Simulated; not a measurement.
# AlN (P6_3mc): phonons and vibrational spectra

Wanted: phonon frequencies of AlN (P6_3mc) and what follows from them.

Main program and level: unnamed code; DFT PBE, scalar-relativistic, plane waves, PAW.

Report form: the programs' logs are mostly left out.

The database entry behind the starting cell differs from later determinations by our own check (inner coordinate u about 0.002 short), so it need not match the best structure at ambient conditions.

## 1. The structure

Symmetry: P6_3mc, No. 186, hexagonal system. The conventional cell has a = 3.113 Å, b = 3.113 Å, c = 4.981 Å, α = 90.00°, β = 90.00°, γ = 120.00°. Nearest to Al lie 4 N at 1.89 Å. Nearest to N lie 4 Al at 1.89 Å. Farther neighbours and most contacts between anions are not listed.

As a file:

```cif
data_structure
_symmetry_space_group_name_H-M 'P6_3mc'
_symmetry_Int_Tables_number 186
_cell_length_a 3.1130
_cell_length_b 3.1130
_cell_length_c 4.9810
_cell_angle_alpha 90.000
_cell_angle_beta 90.000
_cell_angle_gamma 120.000
_cell_volume 41.80
loop_
_atom_site_label
_atom_site_type_symbol
_atom_site_symmetry_multiplicity
_atom_site_Wyckoff_symbol
_atom_site_fract_x
_atom_site_fract_y
_atom_site_fract_z
_atom_site_occupancy
Al1 Al 2 b 0.33333 0.66667 0.00000 1
N1 N 2 b 0.33333 0.66667 0.38000 1
```

## 2. Bringing the structure to rest

Harmonic phonons are second derivatives at a point where the forces vanish, and they are wanted at zero stress, so atoms and cell are relaxed first.

Input file input.yaml:

```yaml
crystal:
  lattice:
    - [3.113, 0.0, 0.0]
    - [-1.5565, 2.695937082, 0.0]
    - [0.0, 0.0, 4.981]
  atoms:
    - { symbol: Al, position: [0.3333333333, 0.6666666667, 0.0] }
    - { symbol: Al, position: [0.6666666667, 0.3333333333, 0.5] }
    - { symbol: "N", position: [0.3333333333, 0.6666666667, 0.38] }
    - { symbol: "N", position: [0.6666666667, 0.3333333333, 0.88] }
kpoints:
  mp_grid: { grid: [9, 9, 4] }
hamiltonian:
  xc: pbe
scf:
  occupations: { method: gaussian, width: 0.02 }
output:
  forces: true
  stress: true
  eigenvalues: true
  write_density: true
  write_potential: true
  elf: true
  volumetric_format: npy
relax:
  adjacent_minimum: "off"
  f_tol: 0.005
  max_steps: 80
  cell: { stress_tol: 0.05 }
```

Launch:

```
$ dft run input.yaml --threads 4 --pin off --max-ram 7168MiB --backend cpu --events-out ev --progress --plain --runs-dir out
```

Elapsed: 4.6 s, on 4 threads of Arm Neoverse V2, shared host; peak memory 0.33 GiB; 16 s of CPU time.

Relaxation path:

```tsv
step	energy less that of the first step (eV)	largest force component (eV/Å)	pressure (GPa)	volume (Å³)
1	0.0000	0.1291	3.72	41.80
2	-0.0060	0.0913	1.79	42.19
3	-0.0074	0.0316	0.00	42.56
4	-0.0075	0.0011	0.00	42.56
5	-0.0075	0.0001	0.00	42.56
6*	-0.0100	0.0002	0.10	42.56
7	-0.0100	0.0001	0.00	42.58
8*	-0.0100	0.0001	0.00	42.58
```

Relaxation steps marked * repeat the geometry before them on a plane-wave basis chosen anew for their cell, so energy and pressure can jump there.

The run keeps the 12 symmetry operations that it works with, so distortions that break them were not tested.

```tsv
conventional cell, symmetrised	before	after	change
a (Å)	3.113	3.130	+0.6 %
b (Å)	3.113	3.130	+0.6 %
c (Å)	4.981	5.018	+0.7 %
volume (Å³/atom)	10.45	10.65	+1.9 %
```

Final coordinates:

```cif
data_structure
_symmetry_space_group_name_H-M 'P 1'
_symmetry_Int_Tables_number 1
_cell_length_a 3.1302
_cell_length_b 3.1302
_cell_length_c 5.0180
_cell_angle_alpha 90.000
_cell_angle_beta 90.000
_cell_angle_gamma 120.000
_cell_volume 42.58
loop_
_atom_site_label
_atom_site_type_symbol
_atom_site_fract_x
_atom_site_fract_y
_atom_site_fract_z
_atom_site_occupancy
Al1 Al 0.33333 0.66667 0.99923 1
Al2 Al 0.66667 0.33333 0.49923 1
N3 N 0.33333 0.66667 0.38077 1
N4 N 0.66667 0.33333 0.88077 1
```

A gap read on the k-mesh alone can miss the band edges.

Numbers from this step:

```
pressure           : 0.002903 GPa
gap on the k-mesh  : 4.034 eV
volume per atom    : 10.65 Å³
direct gap on mesh : 4.034 eV
```

ELF in the ac plane at fractional y = 0.333, with atoms of Al and N within 0.2 Å of it. It is the smooth field of the valence electrons, not physical close to the nuclei.

Ten even steps from '_' (0.00) to '@' (0.88):
```
%%++::..--##@@@@@@%%####%%@@@@@@
%%++::..==##@@@@@@##--::++%%@@@@
%%++::..==##@@@@%%++..__--%%@@@@
##==::..--**%%@@%%**::::++%%@@%%
**--....::++##%%@@%%##**%%%%@@%%
++::....::==**%%@@@@@@@@@@@@%%##
--..____..--++##@@@@@@@@@@@@%%**
::..____....--**%%@@@@@@@@%%##==
....____....::--**##%%%%%%**==::
..............::::::----::::::..
::----------::..______________::
++++******++==..______________--
############**--____________..++
%%%%%%%%%%%%##==..__________--##
%%%%%%%%%%%%##++::__________==##
%%%%%%%%%%%%##**--..______::++##
############**++--..____..::++**
**########**++==--........::==++
++********++==--::....__....::==
--==++++++==--::..________....::
::--====--::......__________....
..::::::::......................
..............::----====----::::
::........::--++************++==
++::....::==**##%%%%%%%%%%%%%%##
##==....--**%%@@@@@@%%%%@@@@@@%%
```
Columns run along a (3.1 Å), rows up along c (5.0 Å). Atoms in or near the plane, at fractional coordinates: Al at (0.67, 0.50), N at (0.67, 0.88).

Valence density in the ac plane at fractional y = 0.333, with atoms of Al and N within 0.2 Å of it. It is the smooth field of the valence electrons, not physical close to the nuclei.

Ten even steps from '_' (0.1 e/Å³) to '@' (3.6 e/Å³):
```
____________..::--++####**==::..
____________..::++%%@@@@%%**--..
____________..--++@@@@@@@@##--..
____________..::++%%@@@@@@**--..
____________..::--**%%%%##==::..
______________..::--++++==::..__
________________..::::::::....__
__________________..........____
________________________________
________________________________
________________________________
________________________________
________________________________
____......______________________
__..........____________________
__..........____________________
__........______________________
________________________________
________________________________
________________________________
________________________________
________________________________
________________________________
________________________________
________________............____
______________..::--====--::....
```
Columns run along a (3.1 Å), rows up along c (5.0 Å). Atoms in or near the plane, at fractional coordinates: Al at (0.67, 0.50), N at (0.67, 0.88).

Electrostatic potential energy in the ac plane at fractional y = 0.333, with atoms of Al and N within 0.2 Å of it. With pseudopotentials it is smooth inside the atoms' cores, unlike the true potential.

Ten even steps from '0' (-41 eV) to '9' (10 eV):
```
8877788863002589
8888889840000279
9988899730000169
9999999840000279
9999999962001589
9999999986445899
9999999998888999
9999999988888899
9999999877666789
9999998766666678
8999998666777667
8999997667888667
8999987668898767
8999997667888667
8999998666777667
9999998766666678
9999999876666789
9999999988778899
9999999999999999
9999999999999999
9999999999999999
9999999999999999
9888899999999999
8887889999999999
8877788999999999
8777788987556899
```
Columns run along a (3.1 Å; values clipped at the 3rd and 97th percentile), rows up along c (5.0 Å). Atoms in or near the plane, at fractional coordinates: Al at (0.67, 0.50), N at (0.67, 0.88).

In this step the volume went from 10.45 to 10.65 Å³/atom.

## 3. Relaxing to small forces for the phonons

Phonons need a cell at rest on their own settings, so the relaxation is repeated with tight tolerances on forces and stress, using the mesh and the filling of the phonon run that follows.

Input file input.yaml:

```yaml
crystal:
  lattice:
    - [3.1302373118, 0.0, 0.0]
    - [-1.5651186559, 2.7108650319, 0.0]
    - [0.0, 0.0, 5.0179768918]
  atoms:
    - { symbol: Al, position: [0.3333333333, 0.6666666667, -0.0007695063] }
    - { symbol: Al, position: [0.6666666667, 0.3333333333, 0.4992304937] }
    - { symbol: "N", position: [0.3333333333, 0.6666666667, 0.3807695063] }
    - { symbol: "N", position: [0.6666666667, 0.3333333333, 0.8807695063] }
kpoints:
  mp_grid: { grid: [9, 9, 4] }
hamiltonian:
  xc: pbe
scf:
  occupations: { method: fixed }
output:
  forces: true
  stress: true
  eigenvalues: true
relax:
  adjacent_minimum: "off"
  f_tol: 0.001
  max_steps: 60
  cell: { stress_tol: 0.01 }
```

Elapsed: 1.2 s, on 4 threads; peak memory 0.31 GiB.

Little changed from the start: no atom moved by 0.005 Å and no cell edge by 0.1 %.

The largest force component left is 0.082 meV/Å and the pressure is 0.003 GPa, within the tolerances set. The cell now holds 10.65 Å³/atom.

## 4. Zone-centre response

The zone centre is the only wavevector solved here; it holds the modes that light can see, as far as symmetry allows. The response to a homogeneous field gives the Born charges and the dielectric tensor.

Edit input.yaml of step 3 so:

```diff
@@ -17,9 +17,6 @@
 output:
-  forces: true
-  stress: true
   eigenvalues: true
-relax:
-  adjacent_minimum: "off"
-  f_tol: 0.001
-  max_steps: 60
-  cell: { stress_tol: 0.01 }
+phonons:
+  method: dfpt
+  dielectric: true
+  rigid_motions: translations
```

Run time: 14 s. Hardware: 4 threads; peak memory 0.5 GiB; 52 s of CPU time.

This step gave:

| Property | Result |
| --- | --- |
| sum-rule residual before enforcement | 0.001523 eV/Å² |
| miss of the charge sum rule | 8.86e-4 e |
| estimated error of the dielectric tensor | 0.01589 |
| estimated error of the Born charges | 0.01228 e |
| point group | 6mm |
| highest optical mode at the zone centre (no LO-TO term) | 704.6 cm⁻¹ |
| lowest optical zone-centre mode | 236.6 cm⁻¹ |
| mean high-frequency dielectric constant | 4.549 |
| largest Born charge (third of the trace) | 2.582 e |
| mean static dielectric constant | 8.809 |
| top of the zone-centre spectrum with the field | 882 cm⁻¹ |

Without the LO-TO term. Patterns of degenerate modes are one choice out of their space. The modes at Γ (shares of kinetic energy by element, %):

```tsv
mode	frequency (cm⁻¹)	symmetry	Al %	N %
1	0.0	acoustic	66	34
2	0.0	acoustic	66	34
3	0.0	acoustic	66	34
4	236.6	E2	71	29
5	236.6	E2	71	29
6	535.5	B1	100	0
7	593.6	A1	34	66
8	635.1	E2	29	71
9	635.1	E2	29	71
10	647.9	E1	34	66
11	647.9	E1	34	66
12	704.6	B1	0	100
```

Displacements in mode 4 (236.6 cm⁻¹), the largest set to 1:
```
Al1  0.00 -1.00  0.00
Al2  0.00  1.00  0.00
N3   0.00  0.88  0.00
N4   0.00 -0.88  0.00
```

Displacements in mode 7 (593.6 cm⁻¹), the largest set to 1:
```
Al1  0.00  0.00 -0.52
Al2  0.00  0.00 -0.52
N3   0.00  0.00  1.00
N4   0.00  0.00  1.00
```

Optical modes at the zone centre, without and with the macroscopic field of the longitudinal modes; each column is sorted by frequency, so a row need not hold one and the same mode. Modes with and without the field, by row:

```tsv
rank among optical modes	no field (cm⁻¹)	q along (1, 0, 0) (cm⁻¹)	q along (0, 0, 1) (cm⁻¹)
1	236.6	236.6	236.6
2	236.6	236.6	236.6
3	535.5	535.5	535.5
4	593.6	593.6	635.1
5	635.1	635.1	635.1
6	635.1	635.1	647.9
7	647.9	647.9	647.9
8	647.9	704.6	704.6
9	704.6	882	859.1
```

Born charge (rows field, columns displacement) (e), principal values of the symmetric part by kind of site:

```tsv
atom	atoms with these values	low	middle	high	mean
Al1	2	2.53	2.53	2.69	2.58
N3	2	-2.69	-2.53	-2.53	-2.58
```

In full for N3:

```
-2.53  0.00  0.00
 0.00 -2.53  0.00
 0.00  0.00 -2.69
```

High-frequency dielectric tensor:

```
4.48 0.00 0.00
0.00 4.48 0.00
0.00 0.00 4.70
```

Static dielectric tensor (ions relaxed, fixed cell):

```
8.30 0.00 0.00
0.00 8.30 0.00
0.00 0.00 9.84
```

Transverse modes. Infrared lines, with heights relative to the strongest:

```tsv
position (cm⁻¹)	label	relative intensity
236	E2	0.0
536	B1	0.0
594	A1	56
635	E2	0.0
648	E1	100
705	B1	0.0
```

Before it was imposed, the acoustic sum rule was missed by 0.0015 eV/Å² and the charge sum rule by 8.9e-4 e. Small misses are needed for a sound result but don't prove that mesh and cutoff are converged. The lowest optical mode is real, 237 cm⁻¹.

The log warns of the k mesh: “the force constants stand on the 9×9×4 k-mesh, whose period is 12.37 times the interband length at k = (0.0000, 0.0000, 0.0000), direct gap 4.034 eV, under 14: take them and everything formed from them as unconverged”.

## 5. Summary of results

| Item | Value |
| --- | --- |
| space group after relaxation (within 0.01 Å) | P6_3mc |
| volume per atom | 10.6 Å³ |
| gap on the k-mesh | 4.03 eV |
| highest optical mode at the zone centre (no LO-TO term) | 705 cm⁻¹ |
| top of the zone-centre spectrum with the field | 882 cm⁻¹ |
| lowest optical zone-centre mode | 237 cm⁻¹ |
| mean high-frequency dielectric constant | 4.55 |
| mean static dielectric constant | 8.81 |
| largest Born charge (third of the trace) | 2.58 e |
| imaginary modes at Γ (the only wavevector solved) | none |

In words: The structure is stable against zone-centre distortions, since no mode there is imaginary; other wavevectors were not solved, so zone-boundary instabilities are untested. Without the field, the optical modes at Γ span 237 to 705 cm⁻¹. No dispersion was computed. The highest mode in this list at Γ, 704.6 cm⁻¹, is mostly motion of N (100 % of the kinetic energy). With the macroscopic field of the longitudinal modes the top of the zone-centre spectrum lies at 882 cm⁻¹, against 705 cm⁻¹ without it. Lattice motion raises the mean dielectric constant from 4.549 to 8.809. The strongest infrared line is at 648 cm⁻¹. With the field response the log warns that the k mesh is coarse for the force constants too, so the frequencies may not be converged. These are harmonic frequencies at zero temperature: anharmonic shifts, linewidths and thermal expansion are left out.

[Logs are printed without paths, hosts, clocks, repeated set-up lines and the standing remarks that a program may print on its own settings, such as how far it seeks lower states.]

[Hosts, paths, dates, database ids (printed as entryN), source tags and the programs' standing remarks are cut or masked in the printed files.]
